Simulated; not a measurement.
# The AlP/InP superlattice along [001]: levels across the interface, part 3 of 3

Wanted: how the levels line up in the AlP/InP superlattice along [001]. Spin–orbit coupling is left out of the bands throughout.

DFT, LDA, plane-wave PAW, scalar-relativistic; PAW set soft_1.

So far, gap on the k-mesh (eV): step 3 (layer-resolved bands, DOS and potential) 0.793.

## (5) An end member: InP

System of this step: InP. It takes space group F-43m (No. 216, cubic). Conventional cell: a = 5.861 Å, b = 5.861 Å, c = 5.861 Å, α = 90.00°, β = 90.00°, γ = 90.00°. Nearest to In lie 4 P at 2.54 Å. Nearest to P lie 4 In at 2.54 Å. Farther neighbours are not listed.

File input.yaml:

```yaml
crystal:
  lattice:
    - [4.1443528445, 0.0, 0.0]
    - [0.0, 4.1443528445, 0.0]
    - [0.0, 0.0, 5.861]
  atoms:
    - { symbol: In, position: [0.0, 0.0, 0.0] }
    - { symbol: P, position: [0.5, 0.0, 0.25] }
    - { symbol: In, position: [0.5, 0.5, 0.5] }
    - { symbol: P, position: [0.0, 0.5, 0.75] }
kpoints:
  mp_grid: { grid: [8, 8, 6] }
scf:
  occupations: { method: fermi_dirac, width: 0.02 }
  n_extra_bands: 8
hamiltonian:
  xc: lda
  pseudopotentials: { kind: paw, paw: { folder: soft_1 }, xc_functional: pbe }
output:
  forces: true
  stress: true
  write_potential: true
  volumetric_format: []
  dos:
    projected: true
    de: 0.05
    e_range: [-30, 12]
    nscf_kmesh: { grid: [12, 12, 8] }
```

On the command line:

```console
dft run input.yaml --threads 4 --pin off --max-ram 11264MiB --backend cpu --events-out ev --progress --plain --runs-dir out
```

The job ended after 8.4 s (4 threads of Intel Xeon Platinum 8259CL at 2.50GHz (Skylake/Cascade Lake), shared host; peak memory 0.52 GiB; 32 s of CPU time).

Numbers from this step:

| Property | Result |
| --- | --- |
| free energy | -12367.2010 eV |
| Fermi energy | 7.026 eV |
| pressure | -1.203 GPa |
| gap on the k-mesh | 0.4798 eV |
| share of occupied states in no projected shell | 0.0024 of the occupied states in the window |

The DOS has structure finer than the step of the table below, so its rows give means over 0.5 eV, whole bins alone (the curve runs from -15.8 to 5.18 eV). Peaks (eV: height): total -14.32: 33.5, -14.02: 79.9; P 3p -5.62: 3.19, -1.02: 2.50, 2.58: 1.14, 4.28: 1.27; In 5p -9.22: 0.954, -3.12: 0.976, 2.58: 1.35, 4.28: 2.46; P 3s -14.32: 1.60, -9.22: 2.21, 2.58: 0.597; In 5s -9.82: 0.376, -5.62: 2.99, 2.58: 1.05.

The DOS by E, zero at the valence-band maximum; means over each step; values in states/eV/cell:

```csv
E (eV),total,P 3p,In 5p,P 3s,In 5s,In 4d
-15.0,0,0,0,0,0,0
-14.5,6.26,0.0166,0.0539,0.286,0.0118,5.89
-14.0,33.7,0.231,0.0226,0.0682,0.00521,33.4
-13.5,0,0,0,0,0,0
-13.0,0,0,0,0,0,0
-12.5,0,0,0,0,0,0
-12.0,0,0,0,0,0,0
-11.5,0.173,0.00250,0.0149,0.0894,0.0632,0.00160
-11.0,0.673,0.0189,0.113,0.333,0.190,0.0150
-10.5,1.12,0.0382,0.241,0.558,0.237,0.0399
-10.0,1.99,0.0587,0.456,1.07,0.305,0.0959
-9.5,2.97,0.0550,0.740,1.75,0.250,0.170
-9.0,1.07,0.00685,0.292,0.676,0.0263,0.0657
-8.5,0,0,0,0,0,0
-8.0,0,0,0,0,0,0
-7.5,0,0,0,0,0,0
-7.0,0,0,0,0,0,0
-6.5,0,0,0,0,0,0
-6.0,0.399,0.185,0.0188,0.00607,0.184,0.00156
-5.5,3.81,1.74,0.301,0.157,1.57,0.0176
-5.0,1.37,0.621,0.125,0.133,0.465,0.0131
-4.5,0.816,0.375,0.0721,0.108,0.245,0.0104
-4.0,0.556,0.262,0.0484,0.0848,0.150,0.00801
-3.5,0.808,0.438,0.195,0.0630,0.0981,0.00859
-3.0,2.69,1.60,0.841,0.0792,0.134,0.0221
-2.5,3.01,1.92,0.876,0.0618,0.113,0.0248
-2.0,3.51,2.38,0.913,0.0620,0.102,0.0333
-1.5,3.18,2.30,0.734,0.0372,0.0628,0.0364
-1.0,2.64,2.03,0.514,0.0183,0.0310,0.0360
-0.5,1.05,0.861,0.153,0.00522,0.00867,0.0176
0.0,0.155,0.135,0.0154,2.6e-4,4.0e-4,0.00299
0.5,6.9e-4,6.4e-5,1.5e-5,2.6e-4,3.4e-4,0
1.0,0.0164,0.00404,9.8e-4,0.00476,0.00627,0
1.5,0.326,0.0579,0.0768,0.0781,0.0991,9.7e-4
2.0,1.70,0.314,0.550,0.329,0.392,0.00561
2.5,3.69,0.891,1.10,0.501,0.837,0.0122
3.0,2.76,0.776,0.746,0.302,0.604,0.00803
3.5,1.77,0.510,0.588,0.126,0.315,0.00476
4.0,2.70,0.667,1.22,0.125,0.295,0.00648
4.5,3.48,0.803,1.76,0.0769,0.233,0.00784
```

Simulated valence spectra by photon energy, shown to 13 eV, since a deeper line would dwarf them at some energies; the 100 % can be that line's tail at the edge; this run's widths, added to any smearing of the DOS itself: Gaussian 0.35 eV, Lorentzian 0.1 eV. Intensity against binding energy, zero at the valence-band maximum; values in % of the maximum within 13 eV:

```
binding energy (eV)  21.2 eV  150 eV  900 eV  1486.7 eV  5414.7 eV
               -1.0    0.653   0.715   0.495      0.413      0.267
               -0.5     1.17    1.28   0.719      0.587      0.378
                0.0     6.81    7.78    3.01       2.26       1.21
                0.5     32.7    36.5    13.4      10.00       5.69
                1.0     76.8    81.7    30.2       23.2       15.0
                1.5     92.4    94.8    36.4       29.0       21.3
                2.0     99.8    99.6    39.8       32.8       26.9
                2.5     85.9    82.9    34.8       29.5       26.3
                3.0     72.6    69.0    31.2       27.3       26.3
                3.5     23.3    25.8    13.6       12.5       13.7
                4.0     12.1    18.8    11.8       11.5       14.7
                4.5     15.8    25.3    16.2       16.0       21.7
                5.0     25.1    39.7    25.1       25.2       37.1
                5.5     57.2    89.4    54.4       56.1       92.4
                6.0     10.7    16.9    10.9       11.1       18.1
                6.5     1.19    1.85    1.96       1.86       2.03
                7.0    0.647    1.05    1.65       1.52       1.27
                7.5    0.511   0.916    1.79       1.64       1.22
                8.0    0.548    1.12    2.28       2.10       1.54
                8.5    0.982    2.27    3.86       3.65       2.94
                9.0     13.3    32.7    39.1       38.7       36.8
                9.5     33.9    85.1    99.1       99.2       99.8
               10.0     22.7    57.9    67.3       68.0       72.4
               10.5     12.6    32.9    39.0       39.6       44.0
               11.0     6.30    20.1    25.4       25.7       28.9
               11.5        -    6.48    13.1       12.5       11.1
               12.0        -    1.07    11.4       9.87       4.48
               12.5        -   0.915    18.9       16.2       6.59
```

From the valence-band maximum. Planar mean, electrostatic potential against z:

z (Å), planar mean, electrostatic potential (eV) and a bar from the least value:
```
     0.00      -4.20 
     0.15      -4.09 ##
     0.29      -3.77 #######
     0.44      -3.28 ###############
     0.59      -2.73 ########################
     0.73      -2.37 ##############################
     0.88      -2.41 #############################
     1.03      -2.79 #######################
     1.17      -3.28 ###############
     1.32      -3.63 #########
     1.61      -3.63 #########
     1.76      -3.28 ###############
     1.90      -2.79 #######################
     2.05      -2.41 #############################
     2.20      -2.37 ##############################
     2.34      -2.73 ########################
     2.49      -3.28 ###############
     2.64      -3.77 #######
     2.78      -4.09 ##
     2.93      -4.20 
     3.08      -4.09 ##
     3.22      -3.77 #######
     3.37      -3.28 ###############
     3.52      -2.73 ########################
     3.66      -2.37 ##############################
     3.81      -2.41 #############################
     3.96      -2.79 #######################
     4.10      -3.28 ###############
     4.40      -3.74 ########
     4.54      -3.63 #########
     4.69      -3.28 ###############
     4.84      -2.79 #######################
     4.98      -2.41 #############################
     5.13      -2.37 ##############################
     5.27      -2.73 ########################
     5.42      -3.28 ###############
     5.57      -3.77 #######
     5.71      -4.09 ##
```

The spectra weight each projected shell by its atomic cross section (Dirac–Hartree–Slater) and angular factor, for linear light with the analyser at 0° from the polarisation. Broadening, on top of any smearing of the DOS itself: a Gaussian of 0.35 eV and a Lorentzian of 0.1 eV plus 0 times the binding energy (full widths), Fermi edge at 77 K. Curves are cut 10 eV under the photon energy, above any shell that the free atom's threshold puts out of reach, or at the lower edge of the window: 11.2 eV at 21.2 eV, 15.8 eV at 150 eV, 15.8 eV at 900 eV, 15.8 eV at 1486.7 eV and 15.8 eV at 5414.7 eV. Dipole terms alone, which is rough above 3 keV; no background, satellites or final-state effects.

Share of each shell in the spectrum's area (%), by photon energy:

```csv
shell,21.2 eV,150 eV,900 eV,1486.7 eV,5414.7 eV
In 5s,0.1,5.6,1.4,2.0,9.7
In 5p,29.4,1.4,1.0,1.4,4.1
In 4d,0.0,12.1,92.0,91.0,76.1
P 3s,4.9,24.7,3.4,4.0,9.3
P 3p,65.6,56.1,2.3,1.6,0.8
```

Cross sections used, in Mb an electron:

```
shell  21.2 eV  150 eV  900 eV  1486.7 eV  5414.7 eV
In 5s   0.0079   0.016  0.0012     5.0e-4     4.3e-5
In 5p     0.37  0.0050  5.8e-4     2.4e-4     1.4e-5
In 4d        -   0.037   0.011     0.0031     5.7e-5
 P 3s    0.075   0.054  0.0022     7.5e-4     3.1e-5
 P 3p     0.40   0.052  7.2e-4     1.6e-4     2.0e-6
```

## (6) Outcome

**Reading.** No offset is given: the bulk runs kept a spacing along [001] that differs by 1.5 % from that of the relaxed layers, so they aren't the layers' strain state. A full set of core levels wasn't obtained in this session. At 21.2 eV the valence spectrum has its highest listed peaks within 10.8 eV at 1.3 eV (P 3p), 1.8 eV (P 3p), 2.0 eV (P 3p), 3.1 eV (P 3p) and 5.6 eV (P 3p). At 1486.7 eV the valence spectrum has its highest listed peaks within 13 eV at 1.4 eV (P 3p), 1.8 eV (P 3p), 2.1 eV (P 3p), 5.6 eV (mixed, In 5s leading) and 9.7 eV (P 3s), and the deeper In 4d line at 14.1 eV is higher still (without the spin–orbit splitting that a measurement shows). The shell named is the one with most of the intensity, cross sections included, not always the one with most states there. In the main run, from 1486.7 eV towards hard X-rays the In 5s share grows by 10 points, as its cross section falls more slowly with photon energy than those of the shells it gains on. Semilocal functionals put filled localised shells such as In 4d too near the top of the filled states. Spin–orbit coupling is left out, which matters for the heavy atoms here.

[Logs are printed without paths, hosts, clocks, repeated set-up lines and the standing remarks that a program may print on its own settings, such as how far it seeks lower states.]

[Hosts, paths, dates, database ids (printed as entryN), source tags and the programs' standing remarks are cut or masked in the printed files.]

[Maps of the electrostatic potential energy from the program leave out the sawtooth potential of an applied field or a dipole correction, so their vacuum need not be flat; work functions include it.]
